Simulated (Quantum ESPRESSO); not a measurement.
# Collinear magnetic orders of Mn3Si with Quantum ESPRESSO

Aim: find out which collinear order of Mn3Si costs least.

Method: PBE; plane waves with GBRV 1.5 PBE potentials, no spin-orbit coupling, in Quantum ESPRESSO 7.5.

### 1. Set-up

It takes space group Fm-3m (No. 225, cubic). Conventional cell: a = 5.722 Å, b = 5.722 Å, c = 5.722 Å, α = 90.00°, β = 90.00°, γ = 90.00°. Nearest to Mn lie 8 Mn at 2.48 Å and 6 Si at 2.86 Å. Nearest to Mn lie 4 Si at 2.48 Å and 4 Mn at 2.48 Å. Nearest to Si lie 14 Mn at 2.48 to 2.86 Å. Farther neighbours are not listed.

The cell comes from the Crystallography Open Database.

### 2. Run 1 (ferro +++)

The signs are those of the starting moments on the seeded atoms, the atoms that are given a moment.

pw.in

```
&CONTROL
  calculation = 'scf'
  prefix = 'pwscf'
  outdir = './tmp'
  pseudo_dir = './pseudo'
  disk_io = 'nowf'
/
&SYSTEM
  ibrav = 0
  celldm(1) = 8
  nat = 4
  ntyp = 2
  ecutwfc = 40
  ecutrho = 280
  nbnd = 39
  occupations = 'smearing'
  smearing = 'fd'
  degauss = 0.00734986
  nspin = 2
  starting_magnetization(1) = 0.2333
  starting_magnetization(2) = 0
/
&ELECTRONS
  conv_thr = 8d-09
  electron_maxstep = 150
  mixing_beta = 0.3
/
ATOMIC_SPECIES
Mn     54.9380 mn_pbe_v1.5.uspp.F.UPF
Si     28.0850 si_pbe_v1.uspp.F.UPF
CELL_PARAMETERS alat
   0.0000000000000    0.6758133053193    0.6758133053193
   0.6758133053193    0.0000000000000    0.6758133053193
   0.6758133053193    0.6758133053193    0.0000000000000
ATOMIC_POSITIONS crystal
Mn      0.5000000000    0.5000000000    0.5000000000
Mn      0.2500000000    0.2500000000    0.2500000000
Mn      0.7500000000    0.7500000000    0.7500000000
Si      0.0000000000    0.0000000000    0.0000000000
K_POINTS automatic
10 10 10 0 0 0
```

The run is started by

```bash
$ OMP_NUM_THREADS=1 mpirun -n 4 pw.x -nk 4 -in pw.in > pw.out
```

The program printed:

```text
Program PWSCF v.7.5 starts

     Message from routine setup:
     using ibrav=0 with symmetry is DISCOURAGED, use correct ibrav instead

     K-points division:     npool     =       4
     Subspace diagonalization in iterative solution of the eigenvalue problem:

     G-vector sticks info
     --------------------
     sticks:   dense  smooth     PW     G-vecs:    dense   smooth      PW
     Sum        1135     649    199                25101    10849    1917

     Using Slab Decomposition

     bravais-lattice index     =            0
     lattice parameter (alat)  =       8.0000  a.u.
     unit-cell volume          =     316.0677 (a.u.)^3
     number of atoms/cell      =            4
     number of atomic types    =            2
     number of electrons       =        49.00
     number of Kohn-Sham states=           39
     kinetic-energy cutoff     =      40.0000  Ry
     charge density cutoff     =     280.0000  Ry
     scf convergence threshold =      8.0E-09
     mixing beta               =       0.3000
     number of iterations used =            8  plain     mixing
     Exchange-correlation= SLA  PW   PBE  PBE
                           (   1   4   3   4   0   0   0)

     celldm(1)=   8.000000  celldm(2)=   0.000000  celldm(3)=   0.000000
     celldm(4)=   0.000000  celldm(5)=   0.000000  celldm(6)=   0.000000

     crystal axes: (cart. coord. in units of alat)
               a(1) = (   0.000000   0.675813   0.675813 )
               a(2) = (   0.675813   0.000000   0.675813 )
               a(3) = (   0.675813   0.675813   0.000000 )

     reciprocal axes: (cart. coord. in units 2 pi/alat)
               b(1) = ( -0.739849  0.739849  0.739849 )
               b(2) = (  0.739849 -0.739849  0.739849 )
               b(3) = (  0.739849  0.739849 -0.739849 )

     PseudoPot. # 1 for Mn read from file:
     mn_pbe_v1.5.uspp.F.UPF
     Pseudo is Ultrasoft + core correction, Zval = 15.0
     Generated by new atomic code, or converted to UPF format
     Using radial grid of  859 points,  6 beta functions with:
                l(1) =   0
                l(2) =   0
                l(3) =   1
                l(4) =   1
                l(5) =   2
                l(6) =   2
     Q(r) pseudized with  8 coefficients,  rinner =    0.950   0.950   0.950
                                                       0.950   0.950

     PseudoPot. # 2 for Si read from file:
     si_pbe_v1.uspp.F.UPF
     Pseudo is Ultrasoft + core correction, Zval =  4.0
     Generated by new atomic code, or converted to UPF format
     Using radial grid of  899 points,  6 beta functions with:
                l(1) =   0
                l(2) =   0
                l(3) =   1
                l(4) =   1
                l(5) =   2
                l(6) =   2
     Q(r) pseudized with  8 coefficients,  rinner =    0.900   0.900   0.900
                                                       0.900   0.900

     atomic species   valence    mass     pseudopotential
     Mn               15.00    54.93800     Mn( 1.00)
     Si                4.00    28.08500     Si( 1.00)

     Starting magnetic structure
     atomic species   magnetization
     Mn              0.233
     Si              0.000

     48 Sym. Ops., with inversion, found

   Cartesian axes

     site n.     atom                  positions (alat units)
         1        Mn     tau(   1) = (   0.6758133   0.6758133   0.6758133  )
         2        Mn     tau(   2) = (   0.3379067   0.3379067   0.3379067  )
         3        Mn     tau(   3) = (   1.0137200   1.0137200   1.0137200  )
         4        Si     tau(   4) = (   0.0000000   0.0000000   0.0000000  )

     number of k points=    47  Fermi-Dirac smearing, width (Ry)=  0.0073
                       cart. coord. in units 2pi/alat
        k(    1) = (   0.0000000   0.0000000   0.0000000), wk =   0.0010000
        k(    2) = (   0.0739849   0.0739849  -0.0739849), wk =   0.0080000
        k(    3) = (   0.1479699   0.1479699  -0.1479699), wk =   0.0080000
        k(    4) = (   0.2219548   0.2219548  -0.2219548), wk =   0.0080000
        k(    5) = (   0.2959397   0.2959397  -0.2959397), wk =   0.0080000
        [... 42 further k-points ...]

     Dense  grid:    25101 G-vectors     FFT dimensions: (  45,  45,  45)

     Smooth grid:    10849 G-vectors     FFT dimensions: (  32,  32,  32)

     Check: negative core charge=   -0.000059
     Generating pointlists ...
     new r_m :   0.2414 (alat units)  1.9314 (a.u.) for type    1
     new r_m :   0.2414 (alat units)  1.9314 (a.u.) for type    2

     Initial potential from superposition of free atoms

     starting charge      47.4991, renormalised to      49.0000
     Starting wfcs are   43 randomized atomic wfcs

     Self-consistent Calculation

     iteration #  1     ecut=    40.00 Ry     beta= 0.30
     Davidson diagonalization with overlap
     ethr =  1.00E-02,  avg # of iterations =  4.9

     total energy              =    -642.09076868 Ry
     estimated scf accuracy    <       4.89079958 Ry

     total magnetization       =     4.61 Bohr mag/cell
     absolute magnetization    =     4.82 Bohr mag/cell

     iteration #  2     ecut=    40.00 Ry     beta= 0.30
     Davidson diagonalization with overlap
     ethr =  9.98E-03,  avg # of iterations =  2.0

     total energy              =    -642.89632476 Ry
     estimated scf accuracy    <       1.45199159 Ry

     total magnetization       =     6.67 Bohr mag/cell
     absolute magnetization    =     7.01 Bohr mag/cell

     iteration #  3     ecut=    40.00 Ry     beta= 0.30
     Davidson diagonalization with overlap
     ethr =  2.96E-03,  avg # of iterations =  1.5

     total energy              =    -642.98779487 Ry
     estimated scf accuracy    <       4.66911857 Ry

     total magnetization       =     6.63 Bohr mag/cell
     absolute magnetization    =     6.74 Bohr mag/cell

     [... further iterations left out ...]

     iteration # 75     ecut=    40.00 Ry     beta= 0.30
     Davidson diagonalization with overlap
     ethr =  1.06E-09,  avg # of iterations =  2.2

     total energy              =    -643.31444620 Ry
     estimated scf accuracy    <       0.00000063 Ry

     total magnetization       =     1.03 Bohr mag/cell
     absolute magnetization    =     4.58 Bohr mag/cell

     iteration # 76     ecut=    40.00 Ry     beta= 0.30
     Davidson diagonalization with overlap
     ethr =  1.06E-09,  avg # of iterations =  2.0

     total energy              =    -643.31444753 Ry
     estimated scf accuracy    <       0.00000003 Ry

     total magnetization       =     1.03 Bohr mag/cell
     absolute magnetization    =     4.57 Bohr mag/cell

     iteration # 77     ecut=    40.00 Ry     beta= 0.30
     Davidson diagonalization with overlap
     ethr =  5.76E-11,  avg # of iterations =  2.0

     total energy              =    -643.31444754 Ry
     estimated scf accuracy    <       0.00000002 Ry

     total magnetization       =     1.03 Bohr mag/cell
     absolute magnetization    =     4.57 Bohr mag/cell

     iteration # 78     ecut=    40.00 Ry     beta= 0.30
     Davidson diagonalization with overlap
     ethr =  3.44E-11,  avg # of iterations =  1.5

     Magnetic moment per site  (integrated on atomic sphere of radius R)
     atom   1 (R=0.241)  charge= 13.3166  magn=  2.6044
     atom   2 (R=0.241)  charge= 13.3895  magn= -0.8316
     atom   3 (R=0.241)  charge= 13.3895  magn= -0.8316
     atom   4 (R=0.241)  charge=  2.1379  magn=  0.0433

     End of self-consistent calculation

     [... lines left out ...]
     the Fermi energy is    17.1609 ev

!    total energy              =    -643.31444756 Ry
     estimated scf accuracy    <          6.7E-10 Ry
     smearing contrib. (-TS)   =      -0.00711157 Ry
     internal energy E=F+TS    =    -643.30733599 Ry

     The total energy is F=E-TS. E is the sum of the following terms:
     one-electron contribution =    -302.79848172 Ry
     hartree contribution      =     178.62922134 Ry
     xc contribution           =     -84.15344243 Ry
     ewald contribution        =    -434.98463318 Ry

     total magnetization       =     1.03 Bohr mag/cell
     absolute magnetization    =     4.58 Bohr mag/cell

     convergence has been achieved in  78 iterations

=------------------------------------------------------------------------------=
   JOB DONE.
=------------------------------------------------------------------------------=
```

It took 4.7 min on 4 MPI ranks of Arm Neoverse N1, shared host; peak memory 0.41 GiB.

Spin moment in the atom's sphere by atom:

```
atom  spin moment in the atom's sphere (μB)
 Mn1                                   2.60
 Mn2                                  -0.83
 Mn3                                  -0.83
 Si4                                   0.04
```

Read from the output:

```yaml
smearing_term_ts: 0.09676 eV
magnetization: 1.027 μB
absolute_magnetization: 4.575 μB
final_state: ferrimagnetic
```

The typed signs were not kept.

### 3. Run 2, typed as antiferro q=(0,1/2,1/2) +−+−−+

The cell is doubled to 8 atoms to hold this order. The wavevector q is in fractions of the reciprocal vectors of the crystal's primitive cell, as the cells of these inputs are built from it; moments change sign between cells as cos(2π q·R).

pw.in

```
&CONTROL
  calculation = 'scf'
  prefix = 'pwscf'
  outdir = './tmp'
  pseudo_dir = './pseudo'
  disk_io = 'nowf'
/
&SYSTEM
  ibrav = 0
  celldm(1) = 8
  nat = 8
  ntyp = 3
  ecutwfc = 40
  ecutrho = 280
  nbnd = 62
  occupations = 'smearing'
  smearing = 'fd'
  degauss = 0.00734986
  nspin = 2
  starting_magnetization(1) = 0.2333
  starting_magnetization(2) = -0.2333
  starting_magnetization(3) = 0
/
&ELECTRONS
  conv_thr = 1.6d-08
  electron_maxstep = 150
  mixing_beta = 0.3
/
ATOMIC_SPECIES
Mn1    54.9380 mn_pbe_v1.5.uspp.F.UPF
Mn2    54.9380 mn_pbe_v1.5.uspp.F.UPF
Si     28.0850 si_pbe_v1.uspp.F.UPF
CELL_PARAMETERS alat
   0.0000000000000    0.6758133053193    0.6758133053193
   1.3516266106386    0.0000000000000    1.3516266106386
   1.3516266106386    0.6758133053193    0.6758133053193
ATOMIC_POSITIONS crystal
Mn1     0.5000000000    0.0000000000    0.5000000000
Mn2     0.5000000000    0.5000000000    0.5000000000
Mn1     0.2500000000    0.0000000000    0.2500000000
Mn2     0.2500000000    0.5000000000    0.2500000000
Mn2     0.7500000000    0.0000000000    0.7500000000
Mn1     0.7500000000    0.5000000000    0.7500000000
Si      0.0000000000    0.0000000000    0.0000000000
Si      0.0000000000    0.5000000000    0.0000000000
K_POINTS automatic
10 5 10 0 0 0
```

The program printed:

```text
[banner, memory and clock lines left out]
Program PWSCF v.7.5 starts

     Message from routine setup:
     using ibrav=0 with symmetry is DISCOURAGED, use correct ibrav instead

     bravais-lattice index     =            0
     lattice parameter (alat)  =       8.0000  a.u.
     unit-cell volume          =     632.1355 (a.u.)^3
     number of atoms/cell      =            8
     number of atomic types    =            3
     number of electrons       =        98.00
     number of Kohn-Sham states=           62
     kinetic-energy cutoff     =      40.0000  Ry
     charge density cutoff     =     280.0000  Ry
     scf convergence threshold =      1.6E-08
     mixing beta               =       0.3000
     number of iterations used =            8  plain     mixing
     Exchange-correlation= SLA  PW   PBE  PBE
                           (   1   4   3   4   0   0   0)

     celldm(1)=   8.000000  celldm(2)=   0.000000  celldm(3)=   0.000000
     celldm(4)=   0.000000  celldm(5)=   0.000000  celldm(6)=   0.000000

     crystal axes: (cart. coord. in units of alat)
               a(1) = (   0.000000   0.675813   0.675813 )
               a(2) = (   1.351627   0.000000   1.351627 )
               a(3) = (   1.351627   0.675813   0.675813 )

     reciprocal axes: (cart. coord. in units 2 pi/alat)
               b(1) = ( -0.739849  0.739849  0.739849 )
               b(2) = ( -0.000000 -0.739849  0.739849 )
               b(3) = (  0.739849  0.739849 -0.739849 )

     PseudoPot. # 1 for Mn read from file:
     mn_pbe_v1.5.uspp.F.UPF
     Pseudo is Ultrasoft + core correction, Zval = 15.0

     PseudoPot. # 2 for Mn read from file:
     mn_pbe_v1.5.uspp.F.UPF
     Pseudo is Ultrasoft + core correction, Zval = 15.0

     PseudoPot. # 3 for Si read from file:
     si_pbe_v1.uspp.F.UPF
     Pseudo is Ultrasoft + core correction, Zval =  4.0

     atomic species   valence    mass     pseudopotential
     Mn1              15.00    54.93800     Mn( 1.00)
     Mn2              15.00    54.93800     Mn( 1.00)
     Si                4.00    28.08500     Si( 1.00)

     Starting magnetic structure
     atomic species   magnetization
     Mn1             0.233
     Mn2            -0.233
     Si              0.000

      8 Sym. Ops. (no inversion) found

   Cartesian axes

     site n.     atom                  positions (alat units)
         1        Mn1    tau(   1) = (   0.6758133   0.6758133   0.6758133  )
         2        Mn2    tau(   2) = (   1.3516266   0.6758133   1.3516266  )
         3        Mn1    tau(   3) = (   0.3379067   0.3379067   0.3379067  )
         4        Mn2    tau(   4) = (   1.0137200   0.3379067   1.0137200  )
         5        Mn2    tau(   5) = (   1.0137200   1.0137200   1.0137200  )
         6        Mn1    tau(   6) = (   1.6895333   1.0137200   1.6895333  )
         7        Si     tau(   7) = (   0.0000000   0.0000000   0.0000000  )
         8        Si     tau(   8) = (   0.6758133   0.0000000   0.6758133  )

     number of k points=    63  Fermi-Dirac smearing, width (Ry)=  0.0073
                       cart. coord. in units 2pi/alat
        k(    1) = (   0.0000000   0.0000000   0.0000000), wk =   0.0020000
        k(    2) = (   0.0739849   0.0739849  -0.0739849), wk =   0.0160000
        k(    3) = (   0.1479699   0.1479699  -0.1479699), wk =   0.0160000
        k(    4) = (   0.2219548   0.2219548  -0.2219548), wk =   0.0160000
        k(    5) = (   0.2959397   0.2959397  -0.2959397), wk =   0.0160000
        [... 58 further k-points ...]

     Dense  grid:    50113 G-vectors     FFT dimensions: (  45,  81,  72)

     Smooth grid:    21615 G-vectors     FFT dimensions: (  32,  64,  54)

     Check: negative core charge=   -0.000059
     Generating pointlists ...
     new r_m :   0.2414 (alat units)  1.9314 (a.u.) for type    1
     new r_m :   0.2414 (alat units)  1.9314 (a.u.) for type    2
     new r_m :   0.2414 (alat units)  1.9314 (a.u.) for type    3

     Initial potential from superposition of free atoms

     starting charge      94.9981, renormalised to      98.0000
     Starting wfcs are   86 randomized atomic wfcs

     Self-consistent Calculation

     iteration #  1     ecut=    40.00 Ry     beta= 0.30
     Davidson diagonalization with overlap
     ethr =  1.00E-02,  avg # of iterations =  2.4

     total energy              =   -1284.87363664 Ry
     estimated scf accuracy    <       8.20068419 Ry

     total magnetization       =     0.00 Bohr mag/cell
     absolute magnetization    =    11.60 Bohr mag/cell

     iteration #  2     ecut=    40.00 Ry     beta= 0.30
     Davidson diagonalization with overlap
     ethr =  8.37E-03,  avg # of iterations =  2.2

     total energy              =   -1286.45452451 Ry
     estimated scf accuracy    <       0.25423939 Ry

     total magnetization       =    -0.00 Bohr mag/cell
     absolute magnetization    =    15.70 Bohr mag/cell

     [... further iterations left out ...]

     iteration # 50     ecut=    40.00 Ry     beta= 0.30
     Davidson diagonalization with overlap
     ethr =  1.21E-10,  avg # of iterations =  4.0

     total energy              =   -1286.61913162 Ry
     estimated scf accuracy    <       0.00000009 Ry

     total magnetization       =    -0.01 Bohr mag/cell
     absolute magnetization    =     5.43 Bohr mag/cell

     iteration # 51     ecut=    40.00 Ry     beta= 0.30
     Davidson diagonalization with overlap
     ethr =  8.81E-11,  avg # of iterations =  4.9

     Magnetic moment per site  (integrated on atomic sphere of radius R)
     atom   1 (R=0.241)  charge= 13.3205  magn=  2.2205
     atom   2 (R=0.241)  charge= 13.3201  magn= -2.2194
     atom   3 (R=0.241)  charge= 13.3867  magn= -0.0019
     atom   4 (R=0.241)  charge= 13.3865  magn= -0.0008
     atom   5 (R=0.241)  charge= 13.3867  magn= -0.0008
     atom   6 (R=0.241)  charge= 13.3864  magn= -0.0019
     atom   7 (R=0.241)  charge=  2.1312  magn= -0.0006
     atom   8 (R=0.241)  charge=  2.1312  magn=  0.0007

     End of self-consistent calculation

     Number of k-points >= 100: set verbosity='high' to print the bands.

     the Fermi energy is    16.9625 ev

!    total energy              =   -1286.61913287 Ry
     estimated scf accuracy    <       0.00000001 Ry
     smearing contrib. (-TS)   =      -0.02032576 Ry
     internal energy E=F+TS    =   -1286.59880710 Ry

     The total energy is F=E-TS. E is the sum of the following terms:
     one-electron contribution =    -605.50703166 Ry
     hartree contribution      =     357.00281329 Ry
     xc contribution           =    -168.12532237 Ry
     ewald contribution        =    -869.96926636 Ry

     total magnetization       =    -0.00 Bohr mag/cell
     absolute magnetization    =     5.43 Bohr mag/cell

     convergence has been achieved in  51 iterations
```

The job ended after 31 min (4 MPI ranks; peak memory 0.93 GiB).

Spin moment in the atom's sphere by atom:

```
atom  spin moment in the atom's sphere (μB)
 Mn1                                   2.22
 Mn2                                  -2.22
 Mn3                                   0.00
 Mn4                                   0.00
 Mn5                                   0.00
 Mn6                                   0.00
 Si7                                   0.00
 Si8                                   0.00
```

Read from the output:

```
smearing term TS       : 0.2765 eV
magnetization          : 0 μB
absolute magnetization : 5.428 μB
final state            : antiferromagnetic
```

The typed signs were not kept.

(Continued in part 2 of 2.)

[Logs and program files are shortened in this print: banners, set-up blocks, solver, clock and traceback lines can be left out without a mark of their own.]

[Logs are printed without paths, hosts, clocks, repeated set-up lines and the standing remarks that a program may print on its own settings, such as how far it seeks lower states.]

[Hosts, paths, dates, database ids (printed as entryN), source tags and the programs' standing remarks are cut or masked in the printed files.]

[Where a cell is said to come from a database of computed structures, the database is the Materials Project.]
